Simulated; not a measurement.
# Charge state 0 of Tl_Li-Te_F in LiF (Fm-3m), part 2 of 2

One charge state (0) of a complex in LiF (Fm-3m), run in a cell of 54 host atoms with 1 Li and 1 F taken out and 1 Tl and 1 Te put in.

Plane-wave PAW DFT, PBEsol; relaxation and single points of a defect supercell.

So far: The structure; Relaxation, PBEsol.

**3. Single point**

Level of this step: plane-wave PAW DFT, PBEsol; single point of a neutral defect supercell on the structure relaxed with PBEsol; PAW set soft_1.

The relaxed structure is kept and the sampling changed to a 2×2×2 shifted mesh. This run also reports how far each state near the gap is spread, and the spin density at the nuclei.

The sampling is now a 2×2×2 shifted mesh.

Contents of q0_M1.point/input.yaml:

```yaml
crystal:
  checkpoint: "../q0_M1.relax.run"
  host: checkpoint
basis:
  ecutwfc: 420
  xc_grid: 2
hamiltonian:
  xc: pbesol
  pseudopotentials: { kind: paw, paw: { folder: soft_1 }, xc_functional: pbe }
kpoints:
  mp_grid: { grid: [2, 2, 2], shift: [0.5, 0.5, 0.5] }
magnetization:
  spin_polarized: true
  initial_magnetization: 1
  spin_locking: { lock_magnetization: hard }
scf:
  occupations: { method: fermi_dirac, width: 0.01 }
  max_iter: 100
output:
  forces: true
  eigenvalues: true
  charged_corrections:
    epsilon: 2.09
    static_epsilon: 9.46
    defect_position: [0.583333, 0.583333, 0.416667]
  eigenstates: { localisation: true }
  populations: true
  efg: {}
  band_densities: [{ bands: [v1, v1] }, { bands: [c1, c1] }]
  write_density: true
  write_potential: true
  volumetric_format: npy
  elf: true
checkpoint:
  read: "../q0_M1.relax.run"
  write: "../q0_M1.point.run"
  compress: false
  write_wavefunctions: false
  write_every: 100000
```

Started as:

```bash
$ dft run input.yaml --threads 4 --pin off --max-ram 7536MiB --backend cpu --events-out ev --progress --plain --runs-dir out
```

Numbers of over 12 decimals in the logs are rounded to 6 here.

Output:

```text
[...]
crystal.checkpoint: the structure is that of <dir>, a `relax` run, at its step 17: its result, under pbesol at a charge of 0 e; 54 atoms read, 0 with a starting moment; crystal.structure_sha256 for this input is
Te, Tl: output.efg is read without spin–orbit coupling, which moves field gradients at and beside such atoms by some per cent and up to a factor of two; PAW files take it under magnetization.noncollinear and magnetization.spin_orbit
[...]
Crystal: 54 atoms, lattice volume = 434.138 Å³
Basis set: ecut = 420 eV, 8441 PW (Γ), exchange–correlation on 120×120×120 points (8 copies of the dense FFT grid, shifted against one another)
Bands: 199, of which v1, the nominal top of the filled ones, is band 145 counted from 1 (144 counted from 0)
Symmetry: 1 space group operations
[...]
k-points: 4 of 8 (time reversal used)
[...]
Starting moments: Σ|m| = 1 μB on 54 of 54 sites; this step starts from the density that it was given
[...]
iter 1 solved again at ethr=1.16e-6 eV; its pass at ethr=3.10e-3 eV (dr2=3.36e-3 eV) is discarded
[...]
SCF iter   8: F=-44358.114758 eV  HF=-44358.114758 eV  |F-HF|=1.06e-9  |Δ(HF+E_count)|=  9.68e-10  Δρ=4.25e-7 (↑4.14e-7 ↓4.25e-7)  dr2=1.75e-9  dr2_m=3.48e-11  M=1.000 μB ∫|m|=1.082 μB  ethr=1.96e-12  ⟨swp⟩=6.4  Hψ=6743  notcnv=0
SCF 1 converged in 8 iterations: F = -44358.114758 eV  dr2 = 1.75e-9
[...]
SCF converged after 8 iterations
Stability checked in part: among states of this total moment the steps that led to this state did not find it unstable. No probe was made; neither looks for a lower state of another moment (fixed_total_moment; see scf.lower_state_search)
Magnetization: 1.0000 μB (145.0000 up, 144.0000 down)
Absolute magnetization: 1.0665 μB (∫|ρ↑−ρ↓|, with the PAW one-centre terms)
[...]
Per-site moments (μB) at R_I (Å): [(0.00178432, 0.712768), (0.000469139, 0.785490), (9.279479980591516e-6, 0.728940), [... 51 left out ...]
Free energy (F): -44358.114758 eV
[...]
Internal energy: -44358.114758 eV  (E = F + TS)
E sigma→0 (E₀):  -44358.114758 eV
Fermi energy:    7.508110 (↑ 9.116458, ↓ 7.080147) eV
[...]
--- Forces (eV/Å), atoms counted from 1 ---
  atom   1  Li    -0.00113800    -0.00125052     0.00359183
  atom   2  F     -0.00019102    -0.00476992    -0.00900656
  [... 25 atoms left out ...]
  atom  28  Te    -0.03758622    -0.10646207    -0.02688945
  [... 3 atoms left out ...]
  atom  32  F      0.01259428     0.05473036     0.13526246
  atom  33  Li     0.00425120     0.02323334    -0.00369159
  atom  34  F     -0.00535075    -0.00649627     0.00301683
  atom  35  Li     0.00807036     0.00558297     0.00484004
  [... 8 atoms left out ...]
  atom  44  F      0.02455530     0.02166126     0.05872317
  atom  45  Li     0.00898492    -0.00423327    -0.01074822
  atom  46  F      0.00052395    -0.01464152    -0.00039200
  atom  47  Li    -0.00691149    -0.00468110    -0.01042885
  [... 3 atoms left out ...]
  atom  51  Tl    -0.00641316     0.00798349    -0.04466289
  [... 3 atoms left out ...]
  max |Σ_I F_I| component: 5.21e-6 eV/Å
--- PAW observables at the nuclei: V_zz in 10²¹ V/m², potentials from the cell's mean, atoms counted from 1 ---
  [... 54 lines on atoms farther from the defect left out ...]
  atom  28  Te V_zz =   +74.821324   η = 0.0638   by run symmetry: allowed
            electrostatic potential = -8646.616353 V   contact ρ = 1564440.966432 e/Å³   contact ρ_s (e/Å³): all electrons -0.488282, valence -0.528399
  [... 6 lines on atoms farther from the defect left out ...]
  atom  32  F  V_zz =    -1.776399   η = 0.2115   by run symmetry: allowed
[...]
atom  33  Li V_zz =    -0.116948   η = 0.7754   by run symmetry: allowed
[...]
atom  34  F  V_zz =    -2.378017   η = 0.0777   by run symmetry: allowed
[...]
atom  35  Li V_zz =    -0.133109   η = 0.5517   by run symmetry: allowed
[...]
atom  44  F  V_zz =    -2.458137   η = 0.2902   by run symmetry: allowed
[...]
atom  45  Li V_zz =    -0.092472   η = 0.1814   by run symmetry: allowed
[...]
atom  46  F  V_zz =    -3.587841   η = 0.3526   by run symmetry: allowed
[...]
atom  47  Li V_zz =    -0.085985   η = 0.9486   by run symmetry: allowed
[...]
atom  51  Tl V_zz =   -42.033258   η = 0.1176   by run symmetry: allowed
[...]
--- Band table (eV; the first three rows and the last of 8) ---
[...]
[... further k-points left out ...]
--- Löwdin populations: 54 sites ---
  site symbol       q [e]    m [muB]
     0     Li      2.2172     0.0012
     1      F      7.7206     0.0007
  [... 25 atoms left out ...]
    27     Te     16.3828     0.3704
  [... 3 atoms left out ...]
    31      F      7.6360     0.0264
    32     Li      2.2317    -0.0003
    33      F      7.6587     0.0108
    34     Li      2.2488    -0.0006
  [... 8 atoms left out ...]
    43      F      7.6564     0.0108
    44     Li      2.2515    -0.0002
    45      F      7.6850     0.0033
    46     Li      2.2550     0.0009
  [... 3 atoms left out ...]
    50     Tl     12.8354     0.3560
  [... 3 atoms left out ...]
  spilling = 0.005763 (of n_electrons = 289.000000)
--- Band densities, each state counted as filled ---
  window                                       electrons  max residual (eV)  cut levels
  bands: [v1, v1]                    1.000000 + 1.000000             2.3e-4           0
  bands: [c1, c1]                    1.000000 + 1.000000             1.5e-4           0
```

Wall time 82 s (4 threads of Arm Neoverse V1, shared host); peak memory 2.1 GiB; 5.3 min of CPU time.

Under PBEsol at a 2×2×2 shifted mesh the largest force component on this structure is 0.14 eV/Å, so it isn't at rest in these settings.

From eigenstates.tsv, first k-point; energies on the run's zero. The participation number counts the atoms that a state is spread over, of 54; bands count from 0.

| spin | band | energy (eV) | occupation | participation | largest share on | share |
| --- | --- | --- | --- | --- | --- | --- |
| down | 138 | 2.547 | 1.00 | 8.2 | F40 | 0.28 |
| down | 139 | 2.571 | 1.00 | 10.8 | F40 | 0.18 |
| down | 140 | 2.672 | 1.00 | 9.3 | F32 | 0.21 |
| down | 141 | 4.879 | 1.00 | 8.0 | Tl51 | 0.25 |
| down | 142 | 6.132 | 1.00 | 4.0 | Te28 | 0.47 |
| down | 143 | 6.457 | 1.00 | 4.0 | Te28 | 0.47 |
| down | 144 | 7.703 | 0.00 | 6.9 | Te28 | 0.27 |
| down | 145 | 11.111 | 0.00 | 11.1 | Tl51 | 0.24 |
| down | 146 | 11.318 | 0.00 | 10.7 | Tl51 | 0.25 |
| down | 147 | 12.325 | 0.00 | 45.6 | F6 | 0.04 |
| down | 148 | 12.839 | 0.00 | 17.3 | Tl51 | 0.16 |
| up | 139 | 2.545 | 1.00 | 11.8 | F40 | 0.23 |
| up | 140 | 2.627 | 1.00 | 9.5 | F2 | 0.19 |
| up | 141 | 4.700 | 1.00 | 8.3 | Tl51 | 0.24 |
| up | 142 | 6.009 | 1.00 | 4.0 | Te28 | 0.47 |
| up | 143 | 6.337 | 1.00 | 4.0 | Te28 | 0.47 |
| up | 144 | 7.244 | 1.00 | 7.0 | Te28 | 0.26 |
| up | 145 | 10.919 | 0.00 | 10.6 | Tl51 | 0.25 |
| up | 146 | 11.133 | 0.00 | 10.4 | Tl51 | 0.26 |
| up | 147 | 12.302 | 0.00 | 47.1 | F6 | 0.04 |
| up | 148 | 12.636 | 0.00 | 15.5 | Tl51 | 0.18 |
| up | 149 | 13.061 | 0.00 | 39.5 | Te28 | 0.05 |

Under PBEsol at the first k-point of a 2×2×2 shifted mesh, the highest filled state is spin up, spread over 7 of 54 atoms, and the lowest empty one, 0.46 eV above it, is spin down, spread over 7 of 54 atoms.

Valence electrons by atom (Löwdin), nearest atoms first, with the excess over far atoms of the same element, which can also hold differences between inequivalent host sites (the log counts sites from 0):

| atom | distance from the centre (Å) | electrons | excess |
| --- | --- | --- | --- |
| Tl51 | 1.22 | 12.835 | - |
| Te28 | 1.41 | 16.383 | - |
| Li33 | 2.36 | 2.232 | 0.012 |
| Li35 | 2.48 | 2.249 | 0.029 |
| F32 | 2.49 | 7.636 | -0.079 |
| F34 | 2.51 | 7.659 | -0.056 |
| F44 | 2.52 | 7.656 | -0.059 |
| Li45 | 2.55 | 2.251 | 0.032 |

The largest moments in the atoms' spheres: Te28 0.13, Tl51 0.09, F50 0.09, F24 0.05, F32 0.03, F34 0.01 μB.

Isotropic hyperfine couplings from the contact spin densities (Fermi contact term with core polarisation, no dipolar part), the largest:

| atom | isotope | distance from the centre (Å) | contact spin density (e/Å³) | A (MHz) |
| --- | --- | --- | --- | --- |
| Tl51 | 205Tl | 1.22 | 112 | 43391.9 |
| F50 | 19F | 3.43 | 1.39 | 869.0 |
| F24 | 19F | 3.93 | 0.688 | 429.2 |
| F32 | 19F | 2.49 | 0.356 | 222.0 |
| Te28 | 125Te | 1.41 | -0.488 | 102.9 |
| F20 | 19F | 4.07 | 0.110 | 68.5 |
| F44 | 19F | 2.52 | 0.110 | 68.3 |
| F34 | 19F | 2.51 | 0.109 | 68.1 |
| F54 | 19F | 4.10 | 0.0979 | 61.0 |
| F22 | 19F | 3.75 | 0.0692 | 43.1 |

Spin density in the bc plane at fractional x = 0.583, through the centre, with atoms of Te and Li within 0.45 Å of it.

Values in e/Å³, 13 rows by 16 columns, each cell a mean:
```
 0.002  0.001  0.000  0.000  0.000  0.000  0.000  0.000  0.000  0.000  0.000  0.000  0.000  0.000  0.000  0.001
 0.001  0.000  0.000  0.000  0.001  0.001  0.000  0.000  0.000  0.000  0.000  0.000  0.000  0.000  0.000  0.001
 0.000  0.000  0.001  0.000  0.005  0.004  0.001  0.000  0.000  0.000  0.000  0.000  0.000  0.000  0.000  0.000
 0.000  0.000  0.001  0.010  0.028  0.024  0.004 -0.001  0.000  0.000  0.000  0.000  0.000  0.000  0.000  0.000
 0.000  0.001  0.005  0.021  0.051  0.038  0.003 -0.001  0.004  0.002  0.000  0.000  0.000  0.000  0.000  0.000
 0.000  0.000  0.001  0.009  0.026  0.017  0.009  0.027  0.036  0.014  0.001  0.000  0.000  0.000  0.000  0.000
 0.000  0.000  0.001  0.000  0.002 -0.002  0.003  0.048  0.073  0.031  0.000 -0.001  0.000  0.000  0.000  0.000
 0.000  0.001  0.000  0.000 -0.001 -0.001  0.006  0.036  0.054  0.017 -0.004  0.001  0.006  0.006  0.002  0.000
 0.000  0.000  0.000  0.000  0.000  0.000  0.001  0.008  0.012  0.002  0.005  0.019  0.011  0.032  0.018  0.005
 0.002  0.000  0.000  0.000  0.000  0.000  0.000  0.001  0.001  0.000  0.000  0.008  0.016  0.048  0.040  0.014
 0.002  0.001  0.001  0.000  0.000  0.000  0.000  0.000  0.000  0.000  0.000  0.003  0.010  0.028  0.033  0.017
 0.003  0.001  0.001  0.000  0.000  0.000  0.000  0.000  0.000  0.000  0.000  0.000  0.001  0.004  0.009  0.009
 0.002  0.000  0.000  0.000  0.000  0.000  0.000  0.000  0.000  0.000  0.000  0.000  0.000  0.000  0.001  0.003
```
Columns run along b (8.5 Å), rows up along c (8.5 Å). Atoms in or near the plane, at fractional coordinates: Te at (0.42, 0.57), Li at (0.71, 0.67).

ELF in the bc plane at fractional x = 0.583, through the centre, with atoms of Te and Li within 0.45 Å of it. It is the smooth field of the valence electrons, not physical close to the nuclei.

Ten even steps from '_' (0.01) to '@' (0.80), each cell a mean:
```
....____________..::--::________________________
++++==::________::**%%%%++..______..::::______..
**%%@@##==______::##@@@@%%++..__::++####==..__..
==%%@@@@**..______==%%@@@@%%--__..**@@@@%%==____
..**@@@@##::__......==%%@@@@++____==%%@@@@%%--__
__..++**==....==**--..--**##==______==@@@@%%==__
______::....--**%%%%++::..::::__..::__--####==__
__..____..--++****##%%##--..______::..__::--..__
________..++**++==--++##%%==..__________________
..::..____++##++::__..==####--____::--::..______
==##%%**::::####--____::++**==....--####++::____
==%%@@@@**..==%%**--..::==++==::..::++%%%%++..__
::%%@@@@@@==..++%%**==--==++==--::..::**%%**::__
__==@@@@@@##....**@@##**++++======--::::==++::__
____==%%@@##::____==%%%%**++==========::..::..__
______::++==..______::====--====--::--==--..____
__________..____________....::====----====--..__
::==--::________::==++--..__..::--======++==..__
==%%@@%%==..____==%%@@%%==..____..::----==--..__
--%%@@@@%%==____--%%@@@@%%==______......::::..__
::##@@@@@@##..____++@@@@@@##::____..--::....____
__--%%@@@@%%::______++%%@@%%::____..--==--..____
____::**%%##::__..____==****..__..__..----..____
______..----..__________....____::..____..______
```
Columns run along b (8.5 Å), rows up along c (8.5 Å). Atoms in or near the plane, at fractional coordinates: Te at (0.42, 0.57), Li at (0.71, 0.67).

Valence density in the bc plane at fractional x = 0.583, through the centre, with atoms of Te and Li within 0.45 Å of it. It is the smooth field of the valence electrons, not physical close to the nuclei.

Ten steps, logarithmic in the rise over the least value, from '_' (0 e/Å³) to '@' (10 e/Å³), each cell a mean:
```
..::..__________..::::::..______..::..__________
::----::________..--====--..____....::..______..
::====--..______..--++**++--..__..::----::..__..
::==++++--..______::==****==..__..--==++==::____
..--====--..______..--==++==::....::==**++--..__
....::----::..........::----::....::--==++==::..
::::........::::--::::........__--++--::----::..
::--..__....::--====--::....____::++==........__
__....____..--++**##**==::..______::--..________
........__..--++%%@@%%**--::..____..::::..______
::------....::==##@@@@%%++--......::----::..____
::==++++--....--++##%%%%++--::::..::--====::..__
::==****++::..::--==****==--------::----==--..__
..--++**++--....::----==------======------::..__
....::====--........::::::----++****++--::....__
........::::..____........::--++**##**++--..____
__....__________......____..::--++####**--::____
..::::..________..::::::..____::==++**++==::..__
::--====::______::--====::..__..::--====--::..__
::==****==::____..==++**==::____..::::--::..____
..--**##**--......--++**++--..____..::::::..____
__::==++++==::::--::--====--....__....::::..____
__..::--==--::::====..::--::..::--::........____
................::--........__..==--..__________
```
Columns run along b (8.5 Å), rows up along c (8.5 Å). Atoms in or near the plane, at fractional coordinates: Te at (0.42, 0.57), Li at (0.71, 0.67).

**4. Results**

```
charge                                                                 : 0
total moment                                                           : 1.00 μB, locked in the input
energy gained in the first finished relaxation of this state as set up : 14.85 eV, from the randomly displaced start
largest displacement from the ideal sites                              : 1.24 Å
atoms nearest to the centre                                            : Tl 1.22, Te 1.41, Li 2.36, Li 2.48, F 2.49, F 2.51, F 2.52, Li 2.55 Å
highest filled state at the first k-point                              : spin up, spread over 7 of 54 atoms
lowest empty state at the first k-point                                : 0.46 eV above it, spin down, spread over 7 of 54 atoms
largest contact hyperfine coupling                                     : 43392 MHz (205Tl, Tl51)
```

In words: At charge 0 the cell relaxes by 14.85 eV from its start (a figure that depends in part on that start) in its first finished relaxation; after the last one (PBEsol) atoms stand up to 1.24 Å from the ideal sites; at the first k-point the highest filled state is spread over 7 of 54 atoms and the lowest empty one lies 0.46 eV above it. The energy fell by 14.849 eV from the randomly displaced start; against the sites as typed, Li47 ends farthest off, by 1.24 Å, once the mean shift is taken out. Limits: the images are only 8.5 Å apart; PBEsol makes the gap too small and tends to spread out bound carriers; spin–orbit coupling, which can matter with heavy atoms, is left out; force components of up to 0.14 eV/Å remain in a run at the final settings.

[Logs are printed without paths, hosts, clocks, repeated set-up lines and the standing remarks that a program may print on its own settings, such as how far it seeks lower states.]

[Hosts, paths, dates, database ids (printed as entryN), source tags and the programs' standing remarks are cut or masked in the printed files.]

[A defect's name tells the site on which it was built; relaxed atoms can leave that site.]

[For some hosts the program warned that the k-mesh of the response run may be too coarse for force constants and the static dielectric constant; such warnings are not shown here.]
